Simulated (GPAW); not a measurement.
## GaFe3: cost and accuracy of all numerical settings together

Aim: see how far moments and order energies of GaFe3 move with all numerical settings together, and what each rung costs.

Program: GPAW 26.7.0. Level of theory: revPBE; plane waves with GPAW's PAW setups, scalar-relativistic. Results are calculated unless marked as measured.

## Step 1: Set-up

The structure is cubic, space group Fm-3m (No. 225). The conventional cell has a = 5.783 Å, b = 5.783 Å, c = 5.783 Å, α = 90.00°, β = 90.00°, γ = 90.00°. Nearest to Ga lie 8 Fe at 2.50 Å. Nearest to Fe lie 8 Fe at 2.50 Å. Nearest to Fe lie 4 Ga at 2.50 Å and 4 Fe at 2.50 Å. Farther neighbours are not listed.

The cell comes from a database of computed structures and need not be the stable phase.

## Step 2: Rung 1 (280 eV, mesh 4×4×4), start ferro +++

Several settings change at once from rung to rung, from a quick look to a careful run; the headings and inputs name them.

Input file order1.py:

```python
import json
import numpy as np
from ase import Atoms
from ase.parallel import paropen, parprint
from gpaw import GPAW

atoms = Atoms(['Ga', 'Fe', 'Fe', 'Fe'],
    cell=[[0.0, 2.891594, 2.891594],
         [2.891594, 0.0, 2.891594],
         [2.891594, 2.891594, 0.0]],
    scaled_positions=[[0.0, 0.0, 0.0],
         [0.5, 0.5, 0.5],
         [0.75, 0.75, 0.75],
         [0.25, 0.25, 0.25]],
    pbc=True,
    magmoms=[0.0, 2.8, 2.8, 2.8])
atoms.calc = GPAW(mode={'name': 'pw', 'ecut': 280},
    xc='revPBE',
    kpts={'size': (4, 4, 4), 'gamma': True},
    occupations={'name': 'fermi-dirac', 'width': 0.2},
    convergence={'density': 1e-05, 'energy': 1e-05},
    maxiter=200,
    symmetry={'tolerance': 1e-4},
    txt='order1.txt')
e = atoms.get_potential_energy(force_consistent=True)
res = {'free_energy': e, 'energy_sigma0': atoms.get_potential_energy(), 'fermi_energy': atoms.calc.get_fermi_level()}
res['moments'] = atoms.get_magnetic_moments().tolist()
res['total'] = atoms.get_magnetic_moment()
parprint('site moments (muB):', np.round(res['moments'], 3))
parprint(f"total moment: {res['total']:.3f} muB")
parprint(f'free energy: {e:.6f} eV')
atoms.calc.write('order1.gpw')
with paropen('results.json', 'w') as f:
    json.dump(res, f)
```

The run is started by

```bash
$ OMP_NUM_THREADS=1 mpirun -n 2 gpaw python order1.py > order1.log
```

Numbers of over 12 decimals in the logs are rounded to 6 here.

The log of the run:

```text
site moments (muB): [-0.08   2.399  2.069  2.069]
total moment: 6.408 muB
free energy: -28.377768 eV

--- order1.txt ---
Input parameters:
  mode=PW(ecut=280),
  convergence={'density': 1e-05, 'energy': 1e-05},
  kpts=MonkhorstPack(size=(4, 4, 4), gamma=True),
  maxiter=200,
  occupations=Occupations(name='fermi-dirac', width=0.2),
  symmetry=Symmetry(tolerance=0.0001),
  xc=XC(name='revPBE')

Diagonalizing LCAO Hamiltonian
Converting LCAO to pw mode

                    Fe

                Fe

           Fe

       Ga

Atoms  # Å, Bohr magnetons
|   | symbol |        x |        y |        z |    initial magnetic moments |
|---|--------|----------|----------|----------|-----------------------------|
| 0 |     Ga | 0.000000 | 0.000000 | 0.000000 | ( 0.0000,  0.0000,  0.0000) |
| 1 |     Fe | 2.891594 | 2.891594 | 2.891594 | ( 0.0000,  0.0000,  2.8000) |
| 2 |     Fe | 4.337391 | 4.337391 | 4.337391 | ( 0.0000,  0.0000,  2.8000) |
| 3 |     Fe | 1.445797 | 1.445797 | 1.445797 | ( 0.0000,  0.0000,  2.8000) |

Unit cell  # Å
| periodic |        x |        y |        z |  lengths |    angles |
|----------|----------|----------|----------|----------|-----------|
|      yes | 0.000000 | 2.891594 | 2.891594 | 4.089331 | 60.000000 |
|      yes | 2.891594 | 0.000000 | 2.891594 | 4.089331 | 60.000000 |
|      yes | 2.891594 | 2.891594 | 0.000000 | 4.089331 | 60.000000 |

Number of symmetries: 48

BZ-sampling:
  Number of BZ points: 64
  Number of IBZ points: 8

  Monkhorst-Pack size: [4, 4, 4]
  Monkhorst-Pack shift: [0.125, 0.125, 0.125]

Plane wave coefficients: 531
Cutoff: 280.0 eV

Spin-components: 2 (collinear spins)
Bands:           26
Projectors:      23
Spin-degeneracy: 1
Datatype:        complex128

Parallelization:
  kpt:    2
  domain: 1
  band:   1

Density:
  Valence electrons: 27.0
  Components: 2
  Grid points: [16 16 16]
  Charge: 0.0  # |e|

Potential:
  Grid points: [16 16 16]

[... setups left out ...]
Reference energy: -156758.687427  # eV

eigensolver:
  PPCG
  Converge bands: occupied
  niter=2

density mixing:
  MSR1-Mixer
  Pratt-step length: 0.05
  Maximum mixing coefficient: 0.75
  Old densities: 10
  SVD Regularization: 0.005
  Good broyden scale: 1.0
  Trust region scale: 1.0
  Backstep threshold: 4.0
  History deletion threshold: 6.0
  Fourier metric: weight=20.0, sigma=0.015

occupation numbers:
  Fermi-Dirac:
    width: 0.2000  # eV

poisson solver:
  ecut: 2240.0  # eV

xc functional:
  name: revPBE with 2 nearest neighbor stencil

convergence criteria:
- Maximum integral of absolute [dens]ity change: 1e-05 electrons / valence electron
- Maximum [total energy] change in last 3 cyles: 1e-05 eV / valence electron
- Maximum integral of absolute [eigenst]ate change: 4e-08 eV^2 / valence electron
maximum number of iterations: 200

SCF iterations
|iter     |      energy | eigst |  dens |  magmom |
|---------|-------------|-------|-------|---------|
|iter:   1|       0s |  -27.856628 | +0.16 |       |  +8.4197|
|iter:   2|       0s |  -27.878687 | -1.83 | -0.98 |  +8.3389|
|iter:   3|       1s |  -28.538768 | -1.72 | -1.00 |  +7.1939|
|iter:   4|       1s |  -29.007707 | -1.49 | -1.02 |  +7.4824|
|iter:   5|       2s |  -28.170942 | -1.70 | -0.74 |  +6.6102|
|iter:   6|       3s |  -28.140017 | -3.37 | -1.64 |  +6.6961|
|iter:   7|       3s |  -28.150533 | -3.87 | -1.83 |  +6.5505|
|iter:   8|       4s |  -28.153412 | -3.76 | -2.03 |  +6.4296|
|iter:   9|       4s |  -28.152649 | -5.13 | -2.52 |  +6.4004|
|iter:  10|       5s |  -28.152414 | -4.97 | -2.59 |  +6.4085|
|iter:  11|       6s |  -28.152339 | -6.40 | -3.22 |  +6.4088|
|iter:  12|       6s |  -28.152267c| -6.63 | -3.53 |  +6.4097|
|iter:  13|       7s |  -28.152248c| -7.76c| -4.02 |  +6.4093|
|iter:  14|       7s |  -28.152218c| -8.06c| -4.25 |  +6.4082|
|iter:  15|       8s |  -28.152211c| -8.41c| -4.74 |  +6.4078|
|iter:  16|       8s |  -28.152209c| -8.91c| -5.25c|  +6.4078|

Converged in 16 steps
Energy contributions relative to reference atoms: (reference = -156758.687427)

Energy contributions:
  Kinetic:          47.071294
  Coulomb:         -39.148197
  Zero:              1.598923
  External:          0.000000
  Xc:              -37.448670
  Entropy:          -0.451117
  Spinorbit:         0.000000
  ----------------------------
  Free energy:     -28.377768
  Extrapolated:    -28.152209

dipole moment: (-14.670256, -14.670256, -14.670256)  # |e|*Ang

Total magnetic moment: (0.000000, 0.000000, 6.407794)

Local magnetic moments
|        x |        y |         z |
|----------|----------|-----------|
| 0.000000 | 0.000000 | -0.080463 |  # Ga   0
| 0.000000 | 0.000000 |  2.398780 |  # Fe   1
| 0.000000 | 0.000000 |  2.068812 |  # Fe   2
| 0.000000 | 0.000000 |  2.068812 |  # Fe   3

Fermi level: 10.007
Eigenvalues  # (at kpt = [0.000, 0.000, 0.000])
| band index |      eig [eV] | occ [0-1] |      eig [eV] | occ [0-1] |
|------------|---------------|-----------|---------------|-----------|
|          0 |        -0.372 |     1.000 |        -0.345 |     1.000 |
|        ... |               |           |               |           |
|          5 |         6.146 |     1.000 |         7.768 |     1.000 |
|          6 |         7.155 |     1.000 |         8.757 |     0.998 |
|          7 |         7.155 |     1.000 |         8.757 |     0.998 |
|          8 |         7.155 |     1.000 |         8.757 |     0.998 |
|          9 |         8.702 |     0.999 |        11.038 |     0.006 |
|         10 |         8.702 |     0.999 |        11.038 |     0.006 |
|         11 |         9.027 |     0.993 |        11.038 |     0.006 |
|         12 |         9.027 |     0.993 |        11.561 |     0.000 |
|         13 |         9.027 |     0.993 |        11.561 |     0.000 |
|         14 |         9.172 |     0.985 |        11.671 |     0.000 |
|         15 |         9.172 |     0.985 |        11.671 |     0.000 |
|         16 |        14.616 |     0.000 |        14.786 |     0.000 |
|         17 |        15.286 |     0.000 |        15.893 |     0.000 |
|         18 |        15.286 |     0.000 |        15.893 |     0.000 |
|         19 |        15.286 |     0.000 |        15.893 |     0.000 |
|        ... |               |           |               |           |
|         25 |        18.351 |     0.000 |        18.918 |     0.000 |

No gap
No difference between direct/indirect transitions
```

The job ended after 14 s (2 MPI ranks of Arm Neoverse N1, shared host; peak memory 0.32 GiB).

Spin moment in the augmentation sphere by atom:

```
atom  spin moment in the augmentation sphere (μB)
 Ga1                                        -0.08
 Fe2                                         2.40
 Fe3                                         2.07
 Fe4                                         2.07
```

Numbers from this step:

```
magnetization : 6.408 μB
final state   : ferromagnetic
```

After 16 cycles the largest moment stands at 2.40 μB.

## Step 3: Rung 1 (280 eV, mesh 4×4×2), start antiferro q=(0,0,1/2) +-+-+-

The second start gives the energy difference between the two end states, the quantity that is followed up the ladder. Its q is in fractions of the reciprocal vectors of the first run's cell.

Input file order2.py:

```python
import json
import numpy as np
from ase import Atoms
from ase.parallel import paropen, parprint
from gpaw import GPAW

atoms = Atoms(['Ga', 'Ga', 'Fe', 'Fe', 'Fe', 'Fe', 'Fe', 'Fe'],
    cell=[[0.0, 2.891594, 2.891594],
         [2.891594, 0.0, 2.891594],
         [5.783188, 5.783188, 0.0]],
    scaled_positions=[[0.0, 0.0, 0.0],
         [0.0, 0.0, 0.5],
         [0.5, 0.5, 0.25],
         [0.5, 0.5, 0.75],
         [0.75, 0.75, 0.375],
         [0.75, 0.75, 0.875],
         [0.25, 0.25, 0.125],
         [0.25, 0.25, 0.625]],
    pbc=True,
    magmoms=[0.0, 0.0, 2.8, -2.8, 2.8, -2.8, 2.8, -2.8])
atoms.calc = GPAW(mode={'name': 'pw', 'ecut': 280},
    xc='revPBE',
    kpts={'size': (4, 4, 2), 'gamma': True},
    occupations={'name': 'fermi-dirac', 'width': 0.2},
    convergence={'density': 1e-05, 'energy': 1e-05},
    maxiter=200,
    symmetry={'tolerance': 1e-4},
    txt='order2.txt')
e = atoms.get_potential_energy(force_consistent=True)
res = {'free_energy': e, 'energy_sigma0': atoms.get_potential_energy(), 'fermi_energy': atoms.calc.get_fermi_level()}
res['moments'] = atoms.get_magnetic_moments().tolist()
res['total'] = atoms.get_magnetic_moment()
parprint('site moments (muB):', np.round(res['moments'], 3))
parprint(f"total moment: {res['total']:.3f} muB")
parprint(f'free energy: {e:.6f} eV')
atoms.calc.write('order2.gpw')
with paropen('results.json', 'w') as f:
    json.dump(res, f)
```

The run is started by

```bash
$ OMP_NUM_THREADS=1 mpirun -n 2 gpaw python order2.py > order2.log
```

The log of the run:

```text
site moments (muB): [-0.    -0.     2.376 -2.376  1.718 -1.718  1.718 -1.718]
total moment: 0.000 muB
free energy: -56.333538 eV

--- order2.txt ---
Input parameters:
  mode=PW(ecut=280),
  convergence={'density': 1e-05, 'energy': 1e-05},
  kpts=MonkhorstPack(size=(4, 4, 2), gamma=True),
  maxiter=200,
  occupations=Occupations(name='fermi-dirac', width=0.2),
  symmetry=Symmetry(tolerance=0.0001),
  xc=XC(name='revPBE')

Diagonalizing LCAO Hamiltonian
Converting LCAO to pw mode

                              Fe
                     Fe
                         Fe

                Fe
                     Fe

            Fe
                Ga
       Ga

Atoms  # Å, Bohr magnetons
|   | symbol |        x |        y |        z |    initial magnetic moments |
|---|--------|----------|----------|----------|-----------------------------|
| 0 |     Ga | 0.000000 | 0.000000 | 0.000000 | ( 0.0000,  0.0000,  0.0000) |
| 1 |     Ga | 2.891594 | 2.891594 | 0.000000 | ( 0.0000,  0.0000,  0.0000) |
| 2 |     Fe | 2.891594 | 2.891594 | 2.891594 | ( 0.0000,  0.0000,  2.8000) |
| 3 |     Fe | 5.783188 | 5.783188 | 2.891594 | ( 0.0000,  0.0000, -2.8000) |
| 4 |     Fe | 4.337391 | 4.337391 | 4.337391 | ( 0.0000,  0.0000,  2.8000) |
| 5 |     Fe | 7.228985 | 7.228985 | 4.337391 | ( 0.0000,  0.0000, -2.8000) |
| 6 |     Fe | 1.445797 | 1.445797 | 1.445797 | ( 0.0000,  0.0000,  2.8000) |
| 7 |     Fe | 4.337391 | 4.337391 | 1.445797 | ( 0.0000,  0.0000, -2.8000) |

Number of symmetries: 2

BZ-sampling:
  Number of BZ points: 32
  Number of IBZ points: 14

  Monkhorst-Pack size: [4, 4, 2]
  Monkhorst-Pack shift: [0.125, 0.125, 0.25]

[...]
Energy contributions:
  Kinetic:          84.455290
  Coulomb:         -70.396116
  Zero:              3.208852
  External:          0.000000
  Xc:              -72.513513
  Entropy:          -1.088051
  Spinorbit:         0.000000
  ----------------------------
  Free energy:     -56.333538
  Extrapolated:    -55.789512

dipole moment: (-29.341154, -29.341154, -29.341028)  # |e|*Ang

Total magnetic moment: (0.000000, 0.000000, 0.000002)

Local magnetic moments
|        x |        y |         z |
|----------|----------|-----------|
| 0.000000 | 0.000000 | -0.000000 |  # Ga   0
| 0.000000 | 0.000000 | -0.000000 |  # Ga   1
| 0.000000 | 0.000000 |  2.375793 |  # Fe   2
| 0.000000 | 0.000000 | -2.375789 |  # Fe   3
| 0.000000 | 0.000000 |  1.718165 |  # Fe   4
| 0.000000 | 0.000000 | -1.718158 |  # Fe   5
| 0.000000 | 0.000000 |  1.718157 |  # Fe   6
| 0.000000 | 0.000000 | -1.718162 |  # Fe   7

Fermi level: 10.035
Eigenvalues  # (at kpt = [0.000, 0.000, 0.000])
| band index |      eig [eV] | occ [0-1] |      eig [eV] | occ [0-1] |
|------------|---------------|-----------|---------------|-----------|
|          0 |        -0.350 |     1.000 |        -0.350 |     1.000 |
|        ... |               |           |               |           |
|         17 |         8.286 |     1.000 |         8.286 |     1.000 |
|         18 |         8.769 |     0.998 |         8.769 |     0.998 |
|         19 |         8.769 |     0.998 |         8.769 |     0.998 |
|         20 |         8.932 |     0.996 |         8.932 |     0.996 |
[...]
|         30 |        10.761 |     0.026 |        10.761 |     0.026 |
|         31 |        11.369 |     0.001 |        11.369 |     0.001 |
|         32 |        11.369 |     0.001 |        11.369 |     0.001 |
|        ... |               |           |               |           |
|         36 |        14.871 |     0.000 |        14.871 |     0.000 |

No gap
No difference between direct/indirect transitions

[key lines of the parts left out:]
Converged in 23 steps
```

It took 53 s on 2 MPI ranks; peak memory 0.38 GiB.

Spin moment in the augmentation sphere by atom:

```
atom  spin moment in the augmentation sphere (μB)
 Ga1                                         0.00
 Ga2                                         0.00
 Fe3                                         2.38
 Fe4                                        -2.38
 Fe5                                         1.72
 Fe6                                        -1.72
 Fe7                                         1.72
 Fe8                                        -1.72
```

Read from the output:

| Property | Result |
| --- | --- |
| magnetization | 0 μB |
| final state | antiferromagnetic |

This start lies +70.3 meV a seeded atom from the first; its largest moment is 2.38 μB.

## Step 4: Rung 2 (380 eV, mesh 6×6×6), start ferro +++

order1.py is the script of step 2 with these lines changed:

```diff
@@ -16,6 +16,6 @@
     magmoms=[0.0, 2.8, 2.8, 2.8])
-atoms.calc = GPAW(mode={'name': 'pw', 'ecut': 280},
+atoms.calc = GPAW(mode={'name': 'pw', 'ecut': 380},
     xc='revPBE',
-    kpts={'size': (4, 4, 4), 'gamma': True},
-    occupations={'name': 'fermi-dirac', 'width': 0.2},
+    kpts={'size': (6, 6, 6), 'gamma': True},
+    occupations={'name': 'fermi-dirac', 'width': 0.15},
     convergence={'density': 1e-05, 'energy': 1e-05},
```

The run is started by

```bash
$ OMP_NUM_THREADS=1 mpirun -n 2 gpaw python order1.py > order1.log
```

The log of the run:

```text
site moments (muB): [-0.083  2.407  2.063  2.063]
total moment: 6.369 muB
free energy: -28.528642 eV

--- order1.txt ---
Input parameters:
  mode=PW(ecut=380),
  convergence={'density': 1e-05, 'energy': 1e-05},
  kpts=MonkhorstPack(size=(6, 6, 6), gamma=True),
  maxiter=200,
  occupations=Occupations(name='fermi-dirac', width=0.15),
  symmetry=Symmetry(tolerance=0.0001),
  xc=XC(name='revPBE')

[...]
|          8 |         7.149 |     1.000 |         8.749 |     1.000 |
[...]
|         17 |        15.268 |     0.000 |        15.870 |     0.000 |
|         18 |        15.268 |     0.000 |        15.870 |     0.000 |
|         19 |        15.268 |     0.000 |        15.870 |     0.000 |
|        ... |               |           |               |           |
|         25 |        18.357 |     0.000 |        18.908 |     0.000 |

No gap
No difference between direct/indirect transitions

[key lines of the parts left out:]
Free energy:     -28.528642
Converged in 17 steps
dipole moment: (-14.672401, -14.672401, -14.672401)  # |e|*Ang
Fermi level: 9.987
```

Wall time 28 s (2 MPI ranks); peak memory 0.35 GiB; 56 s of CPU time.

Numbers from this step:

* magnetization: 6.369 μB
* final state: ferromagnetic
* largest moment: 2.407 μB

The largest moment moves by +0.01 μB from rung 1, at 2.0 times its CPU time.

## Step 5: Rung 2 (380 eV, mesh 6×6×3), start antiferro q=(0,0,1/2) +-+-+-

order2.py is the script of step 3 with these lines changed:

```diff
@@ -20,6 +20,6 @@
     magmoms=[0.0, 0.0, 2.8, -2.8, 2.8, -2.8, 2.8, -2.8])
-atoms.calc = GPAW(mode={'name': 'pw', 'ecut': 280},
+atoms.calc = GPAW(mode={'name': 'pw', 'ecut': 380},
     xc='revPBE',
-    kpts={'size': (4, 4, 2), 'gamma': True},
-    occupations={'name': 'fermi-dirac', 'width': 0.2},
+    kpts={'size': (6, 6, 3), 'gamma': True},
+    occupations={'name': 'fermi-dirac', 'width': 0.15},
     convergence={'density': 1e-05, 'energy': 1e-05},
```

The run is started by

```bash
$ OMP_NUM_THREADS=1 mpirun -n 2 gpaw python order2.py > order2.log
```

The log of the run:

```text
site moments (muB): [-0.    -0.     2.4   -2.4    1.776 -1.776  1.776 -1.776]
total moment: 0.000 muB
free energy: -56.662311 eV

--- order2.txt ---
Input parameters:
  mode=PW(ecut=380),
  convergence={'density': 1e-05, 'energy': 1e-05},
  kpts=MonkhorstPack(size=(6, 6, 3), gamma=True),
  maxiter=200,
  occupations=Occupations(name='fermi-dirac', width=0.15),
  symmetry=Symmetry(tolerance=0.0001),
[...]
|         21 |         8.920 |     0.999 |         8.920 |     0.999 |
[...]
|         31 |        11.377 |     0.000 |        11.377 |     0.000 |
|         32 |        11.377 |     0.000 |        11.377 |     0.000 |
|         33 |        14.699 |     0.000 |        14.699 |     0.000 |
|        ... |               |           |               |           |
|         36 |        14.857 |     0.000 |        14.857 |     0.000 |

No gap
No difference between direct/indirect transitions

[key lines of the parts left out:]
Free energy:     -56.662311
Converged in 22 steps
dipole moment: (-29.343745, -29.343745, -29.343615)  # |e|*Ang
Fermi level: 10.013
```

It took 2.8 min on 2 MPI ranks; peak memory 0.49 GiB.

This step gave:

```yaml
magnetization: 0 μB
final_state: antiferromagnetic
largest_moment: 2.400 μB
```

This start lies +65.8 meV a seeded atom from the first, a change of -4.5 meV since rung 1; its largest moment is 2.40 μB.

## Step 6: Rung 3 (500 eV, mesh 8×8×8), start ferro +++

order1.py is the script of step 4 with these lines changed:

```diff
@@ -16,6 +16,6 @@
     magmoms=[0.0, 2.8, 2.8, 2.8])
-atoms.calc = GPAW(mode={'name': 'pw', 'ecut': 380},
+atoms.calc = GPAW(mode={'name': 'pw', 'ecut': 500},
     xc='revPBE',
-    kpts={'size': (6, 6, 6), 'gamma': True},
-    occupations={'name': 'fermi-dirac', 'width': 0.15},
+    kpts={'size': (8, 8, 8), 'gamma': True},
+    occupations={'name': 'fermi-dirac', 'width': 0.1},
     convergence={'density': 1e-05, 'energy': 1e-05},
```

The run is started by

```bash
$ OMP_NUM_THREADS=1 mpirun -n 2 gpaw python order1.py > order1.log
```

The log of the run:

```text
site moments (muB): [-0.084  2.414  2.069  2.069]
total moment: 6.372 muB
free energy: -28.897780 eV

--- order1.txt ---
Input parameters:
  mode=PW(ecut=500),
  convergence={'density': 1e-05, 'energy': 1e-05},
  kpts=MonkhorstPack(size=(8, 8, 8), gamma=True),
  maxiter=200,
  occupations=Occupations(name='fermi-dirac', width=0.1),
  symmetry=Symmetry(tolerance=0.0001),
  xc=XC(name='revPBE')

[...]
|          8 |         7.137 |     1.000 |         8.746 |     1.000 |
[...]
|         17 |        15.262 |     0.000 |        15.867 |     0.000 |
|         18 |        15.262 |     0.000 |        15.867 |     0.000 |
|         19 |        15.262 |     0.000 |        15.867 |     0.000 |
|        ... |               |           |               |           |
|         25 |        18.364 |     0.000 |        18.916 |     0.000 |

No gap
No difference between direct/indirect transitions

[key lines of the parts left out:]
Free energy:     -28.897780
Converged in 17 steps
dipole moment: (-14.672858, -14.672858, -14.672858)  # |e|*Ang
Fermi level: 9.963
```

Wall time 72 s (2 MPI ranks); peak memory 0.41 GiB; 2.4 min of CPU time.

This step gave:

```
magnetization  : 6.372 μB
final state    : ferromagnetic
largest moment : 2.414 μB
```

The largest moment moves by +0.01 μB from rung 2, at 2.6 times its CPU time.

(Part 1 of 2 ends here.)

[Logs and program files are shortened in this print: banners, set-up blocks, solver, clock and traceback lines can be left out without a mark of their own.]

[Logs are printed without paths, hosts, clocks, repeated set-up lines and the standing remarks that a program may print on its own settings, such as how far it seeks lower states.]

[Hosts, paths, dates, database ids (printed as entryN), source tags and the programs' standing remarks are cut or masked in the printed files.]

[Where a cell is said to come from a database of computed structures, the database is the Materials Project.]
